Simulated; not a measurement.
## How the geometry moves the gap of CuCl (Nantokite)

Aim: gaps of CuCl (Nantokite) at the database cell and after a full relaxation.

Main program and level: unnamed code; PBE, HSE06 and G0W0, plane waves, PAW.

The database entry behind the starting cell differs from later determinations by our own check (0.1 to 0.3 % short, probably kX units), so it need not match the best structure at ambient conditions.

In doubt: one-shot GW on d or f shells is unsure (steps 6, 7), so the values of those runs are not to be relied on.

## 1. Starting point

Symmetry: F-43m, No. 216, cubic system. The conventional cell has a = 5.406 Å, b = 5.406 Å, c = 5.406 Å, α = 90.00°, β = 90.00°, γ = 90.00°. Cu has 4 Cl at 2.34 Å nearest. Cl has 4 Cu at 2.34 Å nearest. Farther neighbours and most contacts between anions are not listed.

The cell and positions come from the Crystallography Open Database and are kept as given unless a step says otherwise.

## 2. PBE bands at the given cell

The cheap functional maps the bands first; the places of the edges decide which points the dearer methods must see.

This step: DFT, PBE, plane waves, PAW; PAW set soft_1.

input.yaml reads:

```yaml
crystal:
  lattice:
    - [0.0, 2.70285, 2.70285]
    - [2.70285, 0.0, 2.70285]
    - [2.70285, 2.70285, 0.0]
  atoms:
    - { symbol: Cu, position: [0.0, 0.0, 0.0] }
    - { symbol: Cl, position: [0.25, 0.25, 0.25] }
kpoints:
  mp_grid: { grid: [8, 8, 8] }
  band_path:
    path:
      - [[0.0, 0.0, 0.0], [-0.5, -0.5, 0.0], [-0.375, -0.375, 0.25]]
      - [[-0.375, 0.0, 0.375], [0.0, 0.0, 0.0], [0.0, 0.0, 0.5], [-0.5, -0.25, 0.25], [-0.5, -0.5, 0.0]]
    npoints: 10
hamiltonian:
  xc: pbe
  pseudopotentials: { kind: paw, paw: { folder: soft_1 } }
scf:
  occupations: { method: fermi_dirac, width: 0.02 }
  n_extra_bands: 4
output:
  eigenvalues: true
  write_density: true
  write_potential: true
  elf: true
  volumetric_format: npy
```

Started as:

```console
dft run input.yaml --threads 3 --pin off --max-ram 92160MiB --backend cuda --events-out ev --progress --plain --runs-dir out --devices 1 --max-vram 13GiB
```

Numbers of over 12 decimals in the logs are rounded to 6 here.

Log:

```text
scf.n_extra_bands = 4 over 13 filled bands (N_el = 26.0): the run solves 17 bands
GPUs: using 1 of 1 available (devices: 1).
Engine: dft, x86_64-unknown-linux-gnu
Pseudopotentials: kind: paw
Pseudopotential: Cu, paw, valence charge 19, recommended cutoff 420 eV (normal), soft_1/Cu.paw
Pseudopotential: Cl, paw, valence charge 7, recommended cutoff 420 eV (normal), soft_1/Cl.paw
Functional definition: PBE
  parameter kappa = 0.804
  parameter beta = 0.066725
  exchange = pbe_x(kappa = kappa, mu = beta*pi^2/3)
  correlation = pbe_c(beta = beta)
device memory: the entry about to start is reckoned to put 0.8 GiB on a device that reports 43.4 GiB free (of which the cap on the GPU budget leaves the run 13.0 GiB)
GPU FFT provider: cuFFT
GPU libraries: cuBLAS 13.8.2, cuFFT 12.4.0, cuSOLVER 12.3.4
Crystal: 2 atoms, lattice volume = 39.491 Å³
Basis set: ecut = 420 eV, 749 PW (Γ)
Bands: 17, of which v1, the nominal top of the filled ones, is band 13 counted from 1 (12 counted from 0)
Symmetry: 24 space group operations
Space group: F-43m (ITA 216), of the structure as read, at distance tolerance 3.4e-5 Å
k-points: 29 of 512 (time reversal used)
Non-local potential: Cu, projectors of the file, l = 0: 3, l = 1: 2, l = 2: 3, l = 3: 1
Non-local potential: Cl, projectors of the file, l = 0: 2, l = 1: 2, l = 2: 1
PAW form: soft (Blöchl's): semilocal exchange-correlation on the pseudo side does not see the compensation charge
PAW one-centre angular grid: Cu, 590 points (default); XC on 64 Gauss nodes
PAW one-centre angular grid: Cl, 110 points (default); XC on 64 Gauss nodes
Initial density: superposition of atomic densities (chi_scale 0.1, normalization cell, long waves kept (reshape's long-wave potential 0.00 eV rms))
Initial wavefunctions: pseudopotential atomic-orbital guess
GPU buffer pool allocated for 19683 grid points (all kernels)
GPU transforms: local potential and band sums: pruned to the plane-wave sphere, on 25×25×25
Functional: x = pbe(κ = 0.804, μ = 0.219515), c = pbe(β = 0.066725)
SCF iter   1: F=—  HF=-7706.286022 eV  |F-HF|=—  |Δ(HF+E_count)|=         —  Δρ=1.02e-1  dr2=3.37e0  ethr=3.10e-3  ⟨swp⟩=5.6  Hψ=2695  notcnv=0
preconditioner: auto → none  [insulator: Δε(μ)=1.816 eV  Ē_g=11.499 eV  σ=0.020 eV  W_gap=1.00  n_scr=14 (ndim 8)  ℏωp=25.1 eV  f_vac=0.098  D(μ)=0.00/eV (n_scr^D=0)  ε∞_Penn≈5.8]
SCF iter   2: F=—  HF=-7706.593952 eV  |F-HF|=—  |Δ(HF+E_count)|=   3.08e-1  Δρ=1.73e-1  dr2=6.92e0  ethr=3.10e-3  ⟨swp⟩=3.9  Hψ=1441  notcnv=0  recentre
preconditioner: auto → LDOS  [insulator: Δε(μ)=0.056 eV  Ē_g=9.574 eV  σ=0.020 eV  W_gap=0.59  n_scr=14 (ndim 8)  ℏωp=25.1 eV  f_vac=0.133  D(μ)=1.07/eV (n_scr^D=8)  ε∞_Penn≈7.9  β→1.0]
SCF iter   3: F=—  HF=-7705.550480 eV  |F-HF|=—  |Δ(HF+E_count)|=    1.04e0  Δρ=4.16e-2  dr2=4.99e-1  ethr=3.10e-3  ⟨swp⟩=3.0  Hψ=1306  notcnv=0
SCF iter   4: F=—  HF=-7705.429708 eV  |F-HF|=—  |Δ(HF+E_count)|=   1.21e-1  Δρ=4.64e-3  dr2=4.75e-3  ethr=1.92e-3  ⟨swp⟩=2.0  Hψ=970  notcnv=0
SCF iter   5: F=—  HF=-7705.452722 eV  |F-HF|=—  |Δ(HF+E_count)|=   2.30e-2  Δρ=1.52e-2  dr2=7.03e-2  ethr=1.83e-5  ⟨swp⟩=3.0  Hψ=1299  notcnv=0
SCF iter   6: F=—  HF=-7705.438431 eV  |F-HF|=—  |Δ(HF+E_count)|=   1.43e-2  Δρ=1.78e-3  dr2=7.50e-4  ethr=1.83e-5  ⟨swp⟩=3.2  Hψ=1249  notcnv=0
SCF iter   7: F=—  HF=-7705.438255 eV  |F-HF|=—  |Δ(HF+E_count)|=   1.76e-4  Δρ=5.08e-4  dr2=8.32e-5  ethr=2.89e-6  ⟨swp⟩=2.0  Hψ=869  notcnv=0
SCF iter   8: F=—  HF=-7705.438251 eV  |F-HF|=—  |Δ(HF+E_count)|=   4.62e-6  Δρ=2.01e-4  dr2=1.30e-5  ethr=3.20e-7  ⟨swp⟩=2.3  Hψ=662  notcnv=0
SCF iter   9: F=—  HF=-7705.438248 eV  |F-HF|=—  |Δ(HF+E_count)|=   2.34e-6  Δρ=3.47e-5  dr2=3.54e-7  ethr=4.99e-8  ⟨swp⟩=2.0  Hψ=637  notcnv=0
SCF iter  10: F=-7705.438248 eV  HF=-7705.438248 eV  |F-HF|=5.48e-9  |Δ(HF+E_count)|=   7.04e-8  Δρ=4.90e-6  dr2=5.76e-9  ethr=3.85e-10  ⟨swp⟩=3.7  Hψ=1561  notcnv=0
SCF 1 converged in 10 iterations: F = -7705.438248 eV  dr2 = 5.76e-9
[...]
device memory: the entry about to start is reckoned to put 0.9 GiB on a device that reports 44.1 GiB free (of which the cap on the GPU budget leaves the run 13.0 GiB)
NSCF: frozen V_eff on 62 k-points, pencils in batches of 32, up to order 76
SCF converged after 10 iterations
Free energy (F): -7705.438248 eV
Harris-Foulkes:  -7705.438248 eV  (|F-HF|=5.48e-9)
Internal energy: -7705.438248 eV  (E = F + TS)
E sigma→0 (E₀):  -7705.438248 eV
Fermi energy:    7.576662 eV
--- Per-component energies (eV) ---
  E_band       = -520.987285
  E_kinetic    = 412.639295
  E_local      = -6313.138762  (includes V_loc(G=0)·N_el)
  E_nonlocal   = 938.282010
  E_hartree    = 2703.666902
  E_xc         = -173.912562
  E_vxc        = -202.237056  (∫ρ·V_xc dr)
  E_paw        = -2485.176424  (= ΣΔE_a)
  E_vpaw       = -763.875440  (= ΣTr[D̂ρ^β])
  E_aug_tail   = 0.001132  (compensation charges beyond the density's cutoff)
  E_ewald      = -2787.799838
  E_smearing   = -0.000000  (= −TS)
  E_closure    = 0.000000  (closes the sum)
  Σ components = -7705.438248   (vs F -7705.438248, Δ=0.00e0)
--- Band table (eV; the first three rows and the last of 29) ---
  k-point 0: bands = [... 9 lower, 5.7970, 7.2934, 7.2934, 7.2934, 7.8351, 13.9404, 13.9404, 13.9404]
  k-point 1: bands = [... 9 lower, 5.7880, 6.9217, 7.2202, 7.2202, 8.4989, 13.6083, 14.1394, 14.1394]
  k-point 2: bands = [... 9 lower, 5.7887, 6.4517, 7.0365, 7.0365, 9.4948, 13.3035, 14.4425, 14.4425]
  k-point 28: bands = [... 9 lower, 5.7048, 5.9724, 6.1718, 6.5042, 12.3308, 12.4976, 14.6883, 15.0641]
```

The job ended after 5.5 s (1 × NVIDIA H100 80GB HBM3 (shared by 6 runs) with 3 threads of AMD EPYC 7R13 (Zen 3), shared host; peak memory 0.9 GiB).

Numbers from this step:

| Property | Result |
| --- | --- |
| filled bands | 13 |
| gap | 0.5417 eV |
| valence top at | Γ |
| conduction bottom at | Γ |
| least direct gap | 0.5417 eV |

The gap is direct, at Γ.

## 3. The relaxed cell

Cell and ions were relaxed with PBE; that run is not shown. It left this cell:

It takes space group F-43m (No. 216, cubic). Conventional cell: a = 5.423 Å, b = 5.423 Å, c = 5.423 Å, α = 90.00°, β = 90.00°, γ = 90.00°. Nearest to Cu lie 4 Cl at 2.35 Å. Cl has 4 Cu at 2.35 Å nearest. Farther neighbours and most contacts between anions are not listed.

## 4. PBE at the relaxed cell

input.yaml, as its differences from that of step 2:

```diff
@@ -2,5 +2,5 @@
   lattice:
-    - [0.0, 2.70285, 2.70285]
-    - [2.70285, 0.0, 2.70285]
-    - [2.70285, 2.70285, 0.0]
+    - [0.0, 2.7116253569, 2.7116253569]
+    - [2.7116253569, 0.0, 2.7116253569]
+    - [2.7116253569, 2.7116253569, 0.0]
   atoms:
```

Log:

```text
[...]
GPUs: using 1 of 1 available (devices: 1).
[...]
GPU FFT provider: cuFFT
GPU libraries: cuBLAS 13.8.2, cuFFT 12.4.0, cuSOLVER 12.3.4
Crystal: 2 atoms, lattice volume = 39.877 Å³
Basis set: ecut = 420 eV, 749 PW (Γ)
Bands: 17, of which v1, the nominal top of the filled ones, is band 13 counted from 1 (12 counted from 0)
Symmetry: 24 space group operations
[...]
E sigma→0 (E₀):  -7705.438835 eV
Fermi energy:    7.440122 eV
[...]
--- Band table (eV; the first three rows and the last of 29) ---
  k-point 0: bands = [... 9 lower, 5.7008, 7.1656, 7.1656, 7.1656, 7.6896, 13.8152, 13.8152, 13.8152]
  k-point 1: bands = [... 9 lower, 5.6921, 6.8002, 7.0940, 7.0940, 8.3491, 13.4796, 14.0117, 14.0117]
  k-point 2: bands = [... 9 lower, 5.6928, 6.3411, 6.9145, 6.9145, 9.3414, 13.1642, 14.3117, 14.3117]
  k-point 28: bands = [... 9 lower, 5.6103, 5.8725, 6.0674, 6.3945, 12.2006, 12.3232, 14.5369, 14.9304]
[key lines of the parts left out:]
SCF converged after 10 iterations
Free energy (F): -7705.438835 eV
```

It took 12 s on 1 × NVIDIA H100 80GB HBM3 (shared by 6 runs) with 3 threads; peak memory 0.91 GiB; 4.2 s of CPU time.

This step gave:

```yaml
gap: 0.5240 eV
valence_top_at: Γ
conduction_bottom_at: Γ
least_direct_gap: 0.5240 eV
```

The gap is direct, at Γ.

## 5. HSE06 at the relaxed cell

HSE06 mixes in a quarter of exact exchange at short range. Exchange couples all pairs of k points, which makes a full band path dear, so levels are read on the mesh and at chosen points.

This step: DFT, HSE06, plane waves, PAW; PAW set soft_1.

input.yaml reads:

```yaml
crystal:
  lattice:
    - [0.0, 2.7116253569, 2.7116253569]
    - [2.7116253569, 0.0, 2.7116253569]
    - [2.7116253569, 2.7116253569, 0.0]
  atoms:
    - { symbol: Cu, position: [0.0, 0.0, 0.0] }
    - { symbol: Cl, position: [0.25, 0.25, 0.25] }
kpoints:
  mp_grid: { grid: [6, 6, 6] }
  band_path:
    path:
      - [0.0, 0.0, 0.0]
      - [-0.5, -0.5, 0.0]
      - [-0.375, -0.375, 0.25]
      - [-0.375, 0.0, 0.375]
      - [0.0, 0.0, 0.5]
      - [-0.5, -0.25, 0.25]
    npoints: 1
hamiltonian:
  xc: hse06
  pseudopotentials: { kind: paw, paw: { folder: soft_1 } }
scf:
  occupations: { method: fixed }
  n_extra_bands: 4
output:
  eigenvalues: true
```

Log:

```text
[...]
GPUs: using 1 of 1 available (devices: 1).
[...]
davidson cushion auto → on  (no smearing: the cushion is to keep the highest requested band from converging to the state above it; pin scf.eigensolver.cushion to override)
[...]
GPU FFT provider: cuFFT
GPU libraries: cuBLAS 13.8.2, cuFFT 12.4.0, cuSOLVER 12.3.4
Crystal: 2 atoms, lattice volume = 39.877 Å³
Basis set: ecut = 420 eV, 749 PW (Γ)
[...]
Internal energy: -7705.537791 eV  (E = F + TS)
E sigma→0 (E₀):  -7705.537791 eV
Fermi energy:    5.874752 eV
[...]
--- Band table (eV; the first three rows and the last of 16) ---
  k-point 0: bands = [... 9 lower, 4.0667, 5.8748, 5.8748, 5.8748, 8.2256, 14.5181, 14.5181, 14.5181]
  k-point 1: bands = [... 9 lower, 4.0552, 5.2777, 5.7248, 5.7248, 9.2131, 13.9892, 14.8541, 14.8541]
  k-point 2: bands = [... 9 lower, 4.0828, 4.5047, 5.4068, 5.4068, 10.4327, 13.9699, 15.0325, 15.0325]
  k-point 15: bands = [... 9 lower, 4.0200, 4.2572, 4.4439, 4.8195, 12.0048, 12.9510, 15.7501, 16.1688]
[key lines of the parts left out:]
Free energy (F): -7705.537791 eV
```

Wall time 31 s (1 × NVIDIA H100 80GB HBM3 (shared by 6 runs) with 3 threads); peak memory 1.1 GiB; 22 s of CPU time.

Numbers from this step:

* gap: 2.351 eV
* valence top at: Γ
* conduction bottom at: Γ
* least direct gap: 2.351 eV

The gap stands +1.83 eV against PBE.

## 6. G0W0 at the relaxed cell

Now the one-shot GW correction: screening in the RPA, then the self-energy of the levels asked for. This step takes PAW set soft_1 files.

This step: G0W0 on PBE, plane waves, PAW; PAW set soft_1.

input.yaml reads:

```yaml
crystal:
  lattice:
    - [0.0, 2.7116253569, 2.7116253569]
    - [2.7116253569, 0.0, 2.7116253569]
    - [2.7116253569, 2.7116253569, 0.0]
  atoms:
    - { symbol: Cu, position: [0.0, 0.0, 0.0] }
    - { symbol: Cl, position: [0.25, 0.25, 0.25] }
kpoints:
  mp_grid: { grid: [6, 6, 6] }
hamiltonian:
  xc: pbe
  pseudopotentials: { kind: paw, paw: { folder: soft_1 } }
scf:
  occupations: { method: fixed }
gw:
  n_empty_bands: 119
  ecut_chi: 120
  qp_bands: [v2, c2]
  qp_kpoints: band_edges
  screening: { model: contour_deformation }
```

Log:

```text
GPUs: using 1 of 1 available (devices: 1).
[...]
GPU FFT provider: cuFFT
GPU libraries: cuBLAS 13.8.2, cuFFT 12.4.0, cuSOLVER 12.3.4
Crystal: 2 atoms, lattice volume = 39.877 Å³
Basis set: ecut = 420 eV, 749 PW (Γ)
Bands: 17, of which v1, the nominal top of the filled ones, is band 13 counted from 1 (12 counted from 0)
Symmetry: 24 space group operations
[...]
k-points: 16 of 216 (time reversal used)
[...]
9    15     11.7125    -9.2393    -4.1899   -14.2320  0.7073    12.3197    12.5152  root ?
    12    12      6.0843   -44.2742     8.4048   -34.9790  0.6110     5.3476     5.1939  root ?
    12    13      6.0843   -44.2742     8.4048   -34.9790  0.6110     5.3476     5.1939  root ?
    12    14     10.5981   -10.7336    -3.1645   -14.1129  0.7185    10.8223    10.8129  root
    12    15     11.5894   -10.8604    -4.0107   -15.7021  0.7035    12.2230    12.4204  root ?
[key lines of the parts left out:]
SCF converged after 9 iterations
Free energy (F): -7705.438010 eV
Fermi energy:    7.167147 eV
```

Run time: 21 s. Hardware: 1 × NVIDIA H100 80GB HBM3 (shared by 6 runs) with 3 threads; peak memory 1.1 GiB.

Numbers from this step:

- bands summed: 132
- RPA ε∞ on this mesh (eigenvalues): 7.347, 7.347, 7.347
- plane waves in the screening matrix: 113
- G0W0 gap on the mesh: 1.647 eV
- k of the valence top: 0, 0, 0
- k of the conduction bottom: 0, 0, 0
- starting gap on the mesh: 0.5232 eV
- least direct G0W0 gap on the computed points: 1.647 eV

The gap on the mesh goes from 0.52 eV to 1.65 eV, a correction of +1.12 eV. The program marks an edge row as in doubt. Between the two edge states, bare exchange in place of the xc potential would open the gap by 12.12 eV, and correlation takes back 11.00 eV.

## 7. G0W0 at the given cell

input.yaml, the sections that differ from step 6:

```yaml
crystal:
  lattice:
    - [0.0, 2.70285, 2.70285]
    - [2.70285, 0.0, 2.70285]
    - [2.70285, 2.70285, 0.0]
  atoms:
    - { symbol: Cu, position: [0.0, 0.0, 0.0] }
    - { symbol: Cl, position: [0.25, 0.25, 0.25] }
gw:
  n_empty_bands: 117
  ecut_chi: 120
  qp_bands: [v2, c2]
  qp_kpoints: band_edges
  screening: { model: contour_deformation }
# kpoints, hamiltonian, scf: as in step 6
```

Log:

```text
GPUs: using 1 of 1 available (devices: 1).
[...]
GPU FFT provider: cuFFT
GPU libraries: cuBLAS 13.8.2, cuFFT 12.4.0, cuSOLVER 12.3.4
Crystal: 2 atoms, lattice volume = 39.491 Å³
Basis set: ecut = 420 eV, 749 PW (Γ)
Bands: 17, of which v1, the nominal top of the filled ones, is band 13 counted from 1 (12 counted from 0)
Symmetry: 24 space group operations
[...]
k-points: 16 of 216 (time reversal used)
[...]
9    15     11.8519    -9.3425    -4.2050   -14.3501  0.7122    12.4734    12.6545  root ?
    12    12      6.1874   -44.2505     8.4021   -34.9663  0.6155     5.4483     5.3053  root ?
    12    13      6.1874   -44.2505     8.4021   -34.9663  0.6155     5.4483     5.3053  root ?
    12    14     10.7171   -10.8876    -3.1496   -14.2602  0.7232    10.9495    10.9400  root
    12    15     11.7349   -10.9217    -4.0065   -15.7500  0.7090    12.3752    12.5568  root ?
[key lines of the parts left out:]
SCF converged after 9 iterations
Free energy (F): -7705.437389 eV
Fermi energy:    7.295046 eV
```

Run time: 18 s. Hardware: 1 × NVIDIA H100 80GB HBM3 (shared by 6 runs) with 3 threads; peak memory 1.1 GiB.

This step gave:

* bands summed: 130
* RPA ε∞ on this mesh (eigenvalues): 7.183, 7.183, 7.183
* plane waves in the screening matrix: 113
* G0W0 gap on the mesh: 1.657 eV
* k of the valence top: 0, 0, 0
* k of the conduction bottom: 0, 0, 0
* starting gap on the mesh: 0.5408 eV
* least direct G0W0 gap on the computed points: 1.657 eV

The gap on the mesh goes from 0.54 eV to 1.66 eV, a correction of +1.12 eV. The program marks an edge row as in doubt. Between the two edge states, bare exchange in place of the xc potential would open the gap by 12.10 eV, and correlation takes back 10.98 eV.

## 8. Together

G0W0 rows are gaps on the mesh, lowered by the amount that the mesh misses the start's edges, a rough step that assumes the same correction there.

```csv
level,given cell (eV),relaxed cell (eV),change (eV)
PBE,0.54,0.52,−0.02
HSE06,-,2.35,-
G0W0@PBE,1.66,1.65,−0.01
```

## 9. What came out

* volume change: +1.0 %
* PBE, given cell: 0.54 eV
* PBE, relaxed cell: 0.52 eV
* HSE06, relaxed cell: 2.35 eV
* G0W0@PBE, relaxed cell: 1.65 eV
* G0W0@PBE, given cell: 1.66 eV
* known limits: not at the basis limit; d shell near the gap, gap tends to lie low; coarse k mesh

Relaxation changes the volume by +1.0 % and the gap by −0.02 eV (PBE) and −0.01 eV (G0W0@PBE). Bands and cutoff are finite, so the gap is not at the basis limit. The miss can reach some tenths of an eV and take either sign; the mesh is an error of its own. The 6×6×6 mesh is coarse for this cell (its supercell is 23 Å along the shortest edge). The RPA ε∞ on it, from the PBE start, is 7.18; such meshes misread the long-range screening, most where the gap is narrow. A d shell, filled or nearly so, lies near the gap. One-shot GW converges very slowly in bands there, not always from below, and on a semilocal start the gap tends to come out low; starts rich in exact exchange can overshoot instead. The program marks a band-edge row as in doubt, so the gap is less sure than its digits.

[Paths, hosts, dates, memory and timing lines, banners, echoed tables and standing remarks are left out of the program output.]

[Logs are printed without paths, hosts, clocks, repeated set-up lines and the standing remarks that a program may print on its own settings, such as how far it seeks lower states.]

[Runs of the session that timed out or met a known fault of the program may be left out.]

[Cells called generated may have been cut or substituted from an entry of the Crystallography Open Database or the Materials Project.]

[Hosts, paths, dates, database ids (printed as entryN), source tags and the programs' standing remarks are cut or masked in the printed files.]
